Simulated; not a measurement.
# BN: band edges against volume, part 2 of 3

How do the gap and the masses of BN follow its volume? The cell was relaxed beforehand at this level; its volume lies 1.6 % over that of the starting entry.

DFT r2SCAN, scalar-relativistic, plane waves, PAW; PAW set soft_1.

So far, gap (eV): step 4 (band edges, V/V0 = 1) 4.79; step 6 (cell volume -2.0 %) 4.74; step 8 (cell volume +2.0 %) 4.83.

### Step 9. Cell, V/V0 = 0.96

The cell differs from the one that the last finished run ended in (a 3.785 → 3.673 Å, b 3.785 → 3.673 Å, c 3.785 → 3.673 Å, α 38.6 → 39.2°, β 38.6 → 39.2°, γ 38.6 → 39.2°).

input.yaml

```yaml
crystal:
  lattice:
    - [1.2330248527, 0.7118870633, 3.3857259804]
    - [-1.2330248527, 0.7118870633, 3.3857259804]
    - [0.0, -1.4237746286, 3.3857258749]
  atoms:
    - { symbol: B, position: [0.0003790228, 0.0003790228, 0.0003790228] }
    - { symbol: "N", position: [0.6671879772, 0.6671879772, 0.6671879772] }
kpoints:
  mp_grid: { grid: [9, 9, 9] }
hamiltonian:
  xc: r2scan
  pseudopotentials: { kind: paw, paw: { folder: soft_1 } }
scf:
  occupations: { method: gaussian, width: 0.02 }
output:
  forces: true
  stress: true
  eigenvalues: true
basis:
  ecutwfc: 600.0
relax:
  adjacent_minimum: "off"
  f_tol: 0.001
  max_steps: 60
  cell: { stress_tol: 0.02, fix: [volume] }
```

The run is started by

```bash
$ dft run input.yaml --threads 4 --pin off --max-ram 9216MiB --backend cpu --events-out ev --progress --plain --runs-dir out
```

Numbers of over 12 decimals in the logs are rounded to 6 here.

Output:

```text
[...]
Crystal: 2 atoms, lattice volume = 17.831 Å³
Basis set: ecut = 600 eV, 571 PW (Γ), FFT grids on a1−a3, a2−a3, a3, exchange–correlation on 80×80×120 points (64 copies of the dense FFT grid, shifted against one another)
Bands: 8, of which v1, the nominal top of the filled ones, is band 4 counted from 1 (3 counted from 0)
Symmetry: 6 space group operations
[...]
--- Band table (eV; the first three rows and the last of 85) ---
[...]
--- Relaxed structure (4 steps of the walk, 4 accepted, 1 SCFs on fresh bases) ---
[...]
cell:  # Å, volume = 17.8314 Å³
    - [1.248696, 0.720935, 3.301280]
    - [-1.248696, 0.720935, 3.301280]
    - [0, -1.441870, 3.301280]
  atoms:
    - { symbol: B, position: [0.00033344, 0.00033344, 0.00033344] }
    - { symbol: N, position: [0.667234, 0.667234, 0.667234] }
[key lines of the parts left out:]
SCF converged after 5 iterations
Free energy (F): -544.130451 eV
Fermi energy:    6.989802 eV
P = ⅓ Tr σ = 1.0664 GPa (10.664 kbar)
```

Run time: 7.3 s. Hardware: 4 threads of Arm Neoverse V1, shared host; peak memory 0.43 GiB; 27 s of CPU time.

The steps of the relaxation:

| step | energy less that of the first step (eV) | largest force component (eV/Å) | pressure (GPa) | volume (Å³) |
| --- | --- | --- | --- | --- |
| 1 | 0.0000 | 0.0020 | 10.60 | 17.83 |
| 2 | -0.0187 | 0.0078 | 4.50 | 17.83 |
| 3 | -0.0215 | 0.0016 | 1.08 | 17.83 |
| 4 | -0.0215 | 0.0005 | 1.07 | 17.83 |
| 5* | -0.0216 | 0.0005 | 1.07 | 17.83 |

Relaxation steps marked * repeat the geometry before them on a plane-wave basis chosen anew for their cell, so energy and pressure can jump there.

The run keeps the 6 symmetry operations that it works with, so distortions that break them were not tested.

| conventional cell, symmetrised | before | after | change |
| --- | --- | --- | --- |
| a (Å) | 2.466 | 2.497 | +1.3 % |
| b (Å) | 2.466 | 2.497 | +1.3 % |
| c (Å) | 10.157 | 9.904 | -2.5 % |
| volume (Å³/atom) | 8.92 | 8.92 | -0.0 % |

Final coordinates:

```
B N
1.0
     1.24870    0.72093    3.30128
    -1.24870    0.72093    3.30128
     0.00000   -1.44187    3.30128
B N
1 1
Direct
  0.00033 0.00033 0.00033
  0.66723 0.66723 0.66723
```

The pressure is 1.07 GPa.

The cell shrank by 0.0 % in volume.

### Step 10. Band edges, V/V0 = 0.96

input.yaml

```yaml
crystal:
  lattice:
    - [1.248695513, 0.7209345274, 3.3012800283]
    - [-1.248695513, 0.7209345274, 3.3012800283]
    - [0.0, -1.4418695442, 3.3012799215]
  atoms:
    - { symbol: B, position: [0.0003334402, 0.0003334402, 0.0003334402] }
    - { symbol: "N", position: [0.6672335598, 0.6672335598, 0.6672335598] }
kpoints:
  mp_grid: { grid: [9, 9, 9] }
hamiltonian:
  xc: r2scan
  pseudopotentials: { kind: paw, paw: { folder: soft_1 } }
scf:
  occupations: { method: gaussian, width: 0.01 }
  n_extra_bands: 8
output:
  eigenvalues: true
  eigenstates:
    kpoints:
      - [0.0, 0.5, 0.5]
      - [0.001589889, 0.498410111, 0.5]
      - [0.000917922, 0.500917922, 0.498164155]
      - [0.00420332, 0.50420332, 0.50420332]
      - [0.00177329, 0.499524848, 0.498701861]
      - [0.000475152, 0.49822671, 0.501298139]
      - [0.004096417, 0.501847975, 0.502972196]
      - [-0.001847975, 0.495903583, 0.497027804]
      [... 151 more points cut here ...]
basis:
  ecutwfc: 600.0
checkpoint:
  read: start.run
  write: ck
  compress: false
  write_wavefunctions: false
  write_every: 100000
```

Output:

```text
[...]
Crystal: 2 atoms, lattice volume = 17.831 Å³
Basis set: ecut = 600 eV, 571 PW (Γ), FFT grids on a1−a3, a2−a3, a3, exchange–correlation on 80×80×120 points (64 copies of the dense FFT grid, shifted against one another)
Bands: 12, of which v1, the nominal top of the filled ones, is band 4 counted from 1 (3 counted from 0)
Symmetry: 6 space group operations
[...]
k-points: 85 of 729 (time reversal used)
[...]
Fermi energy:    6.989802 eV
[...]
--- Band table (eV; the first three rows and the last of 85) ---
  k-point 0: bands = [-14.2749, 0.3465, 3.2606, 3.2606, 10.2410, 17.1149, 17.1149, 19.0249, ... 4 higher]
  k-point 1: bands = [-14.0190, 0.6180, 2.2335, 2.8039, 10.7523, 17.0041, 18.1010, 18.2045, ... 4 higher]
  k-point 2: bands = [-13.2802, -0.0982, 1.4194, 1.8292, 12.0031, 15.8500, 16.8626, 21.0060, ... 4 higher]
  k-point 84: bands = [-13.7321, -1.5143, 2.2289, 2.7773, 15.4966, 16.7432, 18.1171, 18.6543, ... 4 higher]
[key lines of the parts left out:]
SCF converged after 2 iterations
Free energy (F): -544.130451 eV
```

Wall time 2.7 s (4 threads); peak memory 0.39 GiB; 10 s of CPU time.

Principal masses from central differences at 0.008 and 0.03 1/Å; none where several bands meet, where no mass tensor could be fitted or where the gap at the point is too small for a parabola. Band extrema:

| band | point | k1 | k2 | k3 | valleys in the zone | degeneracy | E - E_VBM (eV) | direct gap there (eV) | m1 (m_e) | m2 (m_e) | m3 (m_e) | DOS mass of one valley (m_e) | conductivity mass (m_e) | non-parabolicity (1/eV) |
| --- | --- | --- | --- | --- | --- | --- | --- | --- | --- | --- | --- | --- | --- | --- |
| conduction | F | 0 | 0.5 | 0.5 | 3 | 1 | 4.696 | 5.995 | 0.224 | 0.905 | 2.38 | 0.784 | 0.501 | - |
| conduction | Γ | 0 | 0 | 0 | 1 | 1 | 5.619 | 6.98 | 0.272 | 0.823 | 0.823 | 0.569 | 0.492 | - |
| valence | (0,-0.31,0.31) | 0 | -0.31 | 0.31 | 6 | 1 | 0 | 5.425 | 0.627 | 0.633 | 20.8 | 2.02 | 0.931 | - |

The gap is 4.696 eV, -93 meV against the first member of the series.

### Step 11. Cell, V/V0 = 1.04

The cell differs from the one that the last finished run ended in (a 3.602 → 3.772 Å, b 3.602 → 3.772 Å, c 3.602 → 3.772 Å, α 40.6 → 39.2°, β 40.6 → 39.2°, γ 40.6 → 39.2°).

input.yaml, the sections that differ from step 10:

```yaml
crystal:
  lattice:
    - [1.2663658751, 0.7311365071, 3.4772760943]
    - [-1.2663658751, 0.7311365071, 3.4772760943]
    - [0.0, -1.4622735296, 3.4772759859]
  atoms:
    - { symbol: B, position: [0.0003790228, 0.0003790228, 0.0003790228] }
    - { symbol: "N", position: [0.6671879772, 0.6671879772, 0.6671879772] }
scf:
  occupations: { method: gaussian, width: 0.02 }
output:
  forces: true
  stress: true
  eigenvalues: true
relax:
  adjacent_minimum: "off"
  f_tol: 0.001
  max_steps: 60
  cell: { stress_tol: 0.02, fix: [volume] }
# kpoints, hamiltonian, basis: as in step 10
# checkpoint: removed
```

Output:

```text
[...]
Crystal: 2 atoms, lattice volume = 19.317 Å³
Basis set: ecut = 600 eV, 655 PW (Γ), FFT grids on a1−a3, a2−a3, a3, exchange–correlation on 96×96×128 points (64 copies of the dense FFT grid, shifted against one another)
Bands: 8, of which v1, the nominal top of the filled ones, is band 4 counted from 1 (3 counted from 0)
Symmetry: 6 space group operations
[...]
--- Band table (eV; the first three rows and the last of 85) ---
[...]
--- Relaxed structure (5 steps of the walk, 5 accepted, 1 SCFs on fresh bases) ---
[...]
cell:  # Å, volume = 19.3174 Å³
    - [1.250645, 0.722060, 3.565244]
    - [-1.250645, 0.722060, 3.565244]
    - [0, -1.444121, 3.565243]
  atoms:
    - { symbol: B, position: [0.000407776, 0.000407776, 0.000407776] }
    - { symbol: N, position: [0.667159, 0.667159, 0.667159] }
[key lines of the parts left out:]
SCF converged after 5 iterations
Free energy (F): -544.131161 eV
Fermi energy:    6.254322 eV
P = ⅓ Tr σ = -0.6003 GPa (-6.003 kbar)
```

The job ended after 9.3 s (4 threads; peak memory 0.46 GiB; 35 s of CPU time).

The pressure is -0.60 GPa.

### Step 12. Band edges, V/V0 = 1.04

input.yaml

```yaml
crystal:
  lattice:
    - [1.2506453824, 0.722060272, 3.5652435663]
    - [-1.2506453824, 0.722060272, 3.5652435663]
    - [0.0, -1.4441210726, 3.5652434593]
  atoms:
    - { symbol: B, position: [0.0004077758, 0.0004077758, 0.0004077758] }
    - { symbol: "N", position: [0.6671592242, 0.6671592242, 0.6671592242] }
kpoints:
  mp_grid: { grid: [9, 9, 9] }
hamiltonian:
  xc: r2scan
  pseudopotentials: { kind: paw, paw: { folder: soft_1 } }
scf:
  occupations: { method: gaussian, width: 0.01 }
  n_extra_bands: 8
output:
  eigenvalues: true
  eigenstates:
    kpoints:
      - [0.0, 0.5, 0.5]
      - [0.001592371, 0.498407629, 0.5]
      - [0.000919356, 0.500919356, 0.498161288]
      - [0.004539409, 0.504539409, 0.504539409]
      - [0.001776059, 0.499524106, 0.498699834]
      - [0.000475894, 0.498223941, 0.501300166]
      - [0.004335823, 0.502083871, 0.503209847]
      - [-0.002083871, 0.495664177, 0.496790153]
      [... 151 more points cut here ...]
basis:
  ecutwfc: 600.0
checkpoint:
  read: start.run
  write: ck
  compress: false
  write_wavefunctions: false
  write_every: 100000
```

Output:

```text
[...]
Crystal: 2 atoms, lattice volume = 19.317 Å³
Basis set: ecut = 600 eV, 633 PW (Γ), FFT grids on a1−a3, a2−a3, a3, exchange–correlation on 80×80×128 points (64 copies of the dense FFT grid, shifted against one another)
Bands: 12, of which v1, the nominal top of the filled ones, is band 4 counted from 1 (3 counted from 0)
Symmetry: 6 space group operations
[...]
k-points: 85 of 729 (time reversal used)
[...]
Fermi energy:    6.254319 eV
[...]
--- Band table (eV; the first three rows and the last of 85) ---
  k-point 0: bands = [-14.9976, -0.8444, 2.4261, 2.4261, 8.9414, 16.2393, 16.2393, 17.9759, ... 4 higher]
  k-point 1: bands = [-14.7460, -0.5528, 1.4047, 1.9697, 9.4330, 16.1144, 17.0946, 17.3254, ... 4 higher]
  k-point 2: bands = [-14.0196, -0.9088, 0.3003, 0.9956, 10.6878, 14.9056, 15.8765, 20.1156, ... 4 higher]
  k-point 84: bands = [-14.5902, -2.0124, 1.4097, 1.9575, 13.7977, 15.8306, 17.2431, 17.2781, ... 4 higher]
[key lines of the parts left out:]
SCF converged after 2 iterations
Free energy (F): -544.131161 eV
```

Elapsed: 2.9 s, on 4 threads; peak memory 0.39 GiB; 11 s of CPU time.

Principal masses from central differences at 0.008 and 0.03 1/Å; none where several bands meet, where no mass tensor could be fitted or where the gap at the point is too small for a parabola. Band extrema:

| band | point | k1 | k2 | k3 | valleys in the zone | degeneracy | E - E_VBM (eV) | direct gap there (eV) | m1 (m_e) | m2 (m_e) | m3 (m_e) | DOS mass of one valley (m_e) | conductivity mass (m_e) | non-parabolicity (1/eV) |
| --- | --- | --- | --- | --- | --- | --- | --- | --- | --- | --- | --- | --- | --- | --- |
| conduction | F | 0 | 0.5 | 0.5 | 3 | 1 | 4.875 | 6.027 | 0.236 | 1.07 | 2.74 | 0.885 | 0.542 | - |
| conduction | Γ | 0 | 0 | 0 | 1 | 1 | 5.158 | 6.515 | 0.298 | 0.84 | 0.84 | 0.595 | 0.523 | - |
| valence | (0,-0.32,0.32) | 0 | -0.3184 | 0.3184 | 6 | 1 | 0 | 5.372 | 0.635 | 0.637 | 51.3 | 2.75 | 0.949 | - |

The gap is 4.875 eV, +85 meV against the first member of the series.

### Step 13. Cell, V/V0 = 0.94

The cell differs from the one that the last finished run ended in (a 3.847 → 3.647 Å, b 3.847 → 3.647 Å, c 3.847 → 3.647 Å, α 37.9 → 39.2°, β 37.9 → 39.2°, γ 37.9 → 39.2°).

input.yaml, the sections that differ from step 12:

```yaml
crystal:
  lattice:
    - [1.2244020192, 0.7069086692, 3.3620488003]
    - [-1.2244020192, 0.7069086692, 3.3620488003]
    - [0.0, -1.4138178369, 3.3620486955]
  atoms:
    - { symbol: B, position: [0.0003790228, 0.0003790228, 0.0003790228] }
    - { symbol: "N", position: [0.6671879772, 0.6671879772, 0.6671879772] }
scf:
  occupations: { method: gaussian, width: 0.02 }
output:
  forces: true
  stress: true
  eigenvalues: true
relax:
  adjacent_minimum: "off"
  f_tol: 0.001
  max_steps: 60
  cell: { stress_tol: 0.02, fix: [volume] }
# kpoints, hamiltonian, basis: as in step 12
# checkpoint: removed
```

Output:

```text
[...]
Crystal: 2 atoms, lattice volume = 17.460 Å³
Basis set: ecut = 600 eV, 565 PW (Γ), FFT grids on a1−a3, a2−a3, a3, exchange–correlation on 80×80×120 points (64 copies of the dense FFT grid, shifted against one another)
Bands: 8, of which v1, the nominal top of the filled ones, is band 4 counted from 1 (3 counted from 0)
Symmetry: 6 space group operations
[...]
--- Band table (eV; the first three rows and the last of 85) ---
[...]
--- Relaxed structure (4 steps of the walk, 4 accepted, 1 SCFs on fresh bases) ---
[...]
cell:  # Å, volume = 17.4599 Å³
    - [1.247884, 0.720466, 3.236709]
    - [-1.247884, 0.720466, 3.236709]
    - [0, -1.440932, 3.236709]
  atoms:
    - { symbol: B, position: [0.000298212, 0.000298212, 0.000298212] }
    - { symbol: N, position: [0.667269, 0.667269, 0.667269] }
[key lines of the parts left out:]
SCF converged after 5 iterations
Free energy (F): -544.127163 eV
Fermi energy:    7.193260 eV
P = ⅓ Tr σ = 1.8238 GPa (18.238 kbar)
```

It took 7.1 s on 4 threads; peak memory 0.42 GiB.

The pressure is 1.82 GPa.

### Step 14. Band edges, V/V0 = 0.94

input.yaml

```yaml
crystal:
  lattice:
    - [1.2478840085, 0.7204660083, 3.2367089509]
    - [-1.2478840085, 0.7204660083, 3.2367089509]
    - [0.0, -1.4409324965, 3.2367088441]
  atoms:
    - { symbol: B, position: [0.0002982124, 0.0002982124, 0.0002982124] }
    - { symbol: "N", position: [0.6672687876, 0.6672687876, 0.6672687876] }
kpoints:
  mp_grid: { grid: [9, 9, 9] }
hamiltonian:
  xc: r2scan
  pseudopotentials: { kind: paw, paw: { folder: soft_1 } }
scf:
  occupations: { method: gaussian, width: 0.01 }
  n_extra_bands: 8
output:
  eigenvalues: true
  eigenstates:
    kpoints:
      - [0.0, 0.5, 0.5]
      - [0.001588855, 0.498411145, 0.5]
      - [0.000917326, 0.500917326, 0.498165348]
      - [0.004121106, 0.504121106, 0.504121106]
      - [0.001772138, 0.499525157, 0.498702705]
      - [0.000474843, 0.498227862, 0.501297295]
      - [0.004037552, 0.501790572, 0.502914062]
      - [-0.001790572, 0.495962448, 0.497085938]
      [... 151 more points cut here ...]
basis:
  ecutwfc: 600.0
checkpoint:
  read: start.run
  write: ck
  compress: false
  write_wavefunctions: false
  write_every: 100000
```

Output:

```text
[...]
Crystal: 2 atoms, lattice volume = 17.460 Å³
Basis set: ecut = 600 eV, 553 PW (Γ), FFT grids on a1−a3, a2−a3, a3, exchange–correlation on 80×80×120 points (64 copies of the dense FFT grid, shifted against one another)
Bands: 12, of which v1, the nominal top of the filled ones, is band 4 counted from 1 (3 counted from 0)
Symmetry: 6 space group operations
[...]
k-points: 85 of 729 (time reversal used)
[...]
Fermi energy:    7.193261 eV
[...]
--- Band table (eV; the first three rows and the last of 85) ---
  k-point 0: bands = [-14.0846, 0.6855, 3.4928, 3.4928, 10.6194, 17.3630, 17.3630, 19.3088, ... 4 higher]
  k-point 1: bands = [-13.8272, 0.9508, 2.4638, 3.0359, 11.1360, 17.2547, 18.3770, 18.4542, ... 4 higher]
  k-point 2: bands = [-13.0840, 0.1251, 1.7366, 2.0607, 12.3826, 16.1106, 17.1464, 21.2602, ... 4 higher]
  k-point 84: bands = [-13.4945, -1.3857, 2.4548, 3.0037, 15.9407, 16.9907, 18.3530, 19.0225, ... 4 higher]
[key lines of the parts left out:]
SCF converged after 2 iterations
Free energy (F): -544.127163 eV
```

It took 2.7 s on 4 threads; peak memory 0.39 GiB.

Principal masses from central differences at 0.008 and 0.03 1/Å; none where several bands meet, where no mass tensor could be fitted or where the gap at the point is too small for a parabola. Band extrema:

| band | point | k1 | k2 | k3 | valleys in the zone | degeneracy | E - E_VBM (eV) | direct gap there (eV) | m1 (m_e) | m2 (m_e) | m3 (m_e) | DOS mass of one valley (m_e) | conductivity mass (m_e) | non-parabolicity (1/eV) |
| --- | --- | --- | --- | --- | --- | --- | --- | --- | --- | --- | --- | --- | --- | --- |
| conduction | F | 0 | 0.5 | 0.5 | 3 | 1 | 4.647 | 5.993 | 0.22 | 0.874 | 2.3 | 0.762 | 0.49 | - |
| conduction | Γ | 0 | 0 | 0 | 1 | 1 | 5.763 | 7.127 | 0.266 | 0.819 | 0.819 | 0.563 | 0.484 | - |
| valence | (0,-0.31,0.31) | 0 | -0.3073 | 0.3073 | 6 | 1 | 0 | 5.446 | 0.626 | 0.633 | 17.9 | 1.92 | 0.927 | - |

The gap is 4.647 eV, -143 meV against the first member of the series.

### Step 15. Cell, V/V0 = 1.06

The cell differs from the one that the last finished run ended in (a 3.543 → 3.796 Å, b 3.543 → 3.796 Å, c 3.543 → 3.796 Å, α 41.2 → 39.2°, β 41.2 → 39.2°, γ 41.2 → 39.2°).

input.yaml, the sections that differ from step 14:

```yaml
crystal:
  lattice:
    - [1.2744321173, 0.735793553, 3.4994249468]
    - [-1.2744321173, 0.735793553, 3.4994249468]
    - [0.0, -1.4715876249, 3.4994248377]
  atoms:
    - { symbol: B, position: [0.0003790228, 0.0003790228, 0.0003790228] }
    - { symbol: "N", position: [0.6671879772, 0.6671879772, 0.6671879772] }
scf:
  occupations: { method: gaussian, width: 0.02 }
output:
  forces: true
  stress: true
  eigenvalues: true
relax:
  adjacent_minimum: "off"
  f_tol: 0.001
  max_steps: 60
  cell: { stress_tol: 0.02, fix: [volume] }
# kpoints, hamiltonian, basis: as in step 14
# checkpoint: removed
```

Output:

```text
[...]
Crystal: 2 atoms, lattice volume = 19.689 Å³
Basis set: ecut = 600 eV, 655 PW (Γ), FFT grids on a1−a3, a2−a3, a3, exchange–correlation on 96×96×128 points (64 copies of the dense FFT grid, shifted against one another)
Bands: 8, of which v1, the nominal top of the filled ones, is band 4 counted from 1 (3 counted from 0)
Symmetry: 6 space group operations
[...]
--- Band table (eV; the first three rows and the last of 85) ---
[...]
--- Relaxed structure (4 steps of the walk, 4 accepted, 1 SCFs on fresh bases) ---
[...]
cell:  # Å, volume = 19.6889 Å³
    - [1.250887, 0.722200, 3.632402]
    - [-1.250887, 0.722200, 3.632402]
    - [2.0503956918331444e-18, -1.444400, 3.632402]
  atoms:
    - { symbol: B, position: [0.000417742, 0.000417742, 0.000417742] }
    - { symbol: N, position: [0.667149, 0.667149, 0.667149] }
[key lines of the parts left out:]
SCF converged after 5 iterations
Free energy (F): -544.129552 eV
Fermi energy:    6.087538 eV
P = ⅓ Tr σ = -0.7819 GPa (-7.819 kbar)
```

The job ended after 8.3 s (4 threads; peak memory 0.46 GiB; 31 s of CPU time).

The pressure is -0.78 GPa.

[end of part 2 of 3]

[Launcher and loader lines and one remark on files are left out of these logs.]

[Logs are printed without paths, hosts, clocks, repeated set-up lines and the standing remarks that a program may print on its own settings, such as how far it seeks lower states.]

[Hosts, paths, dates, database ids (printed as entryN), source tags and the programs' standing remarks are cut or masked in the printed files.]
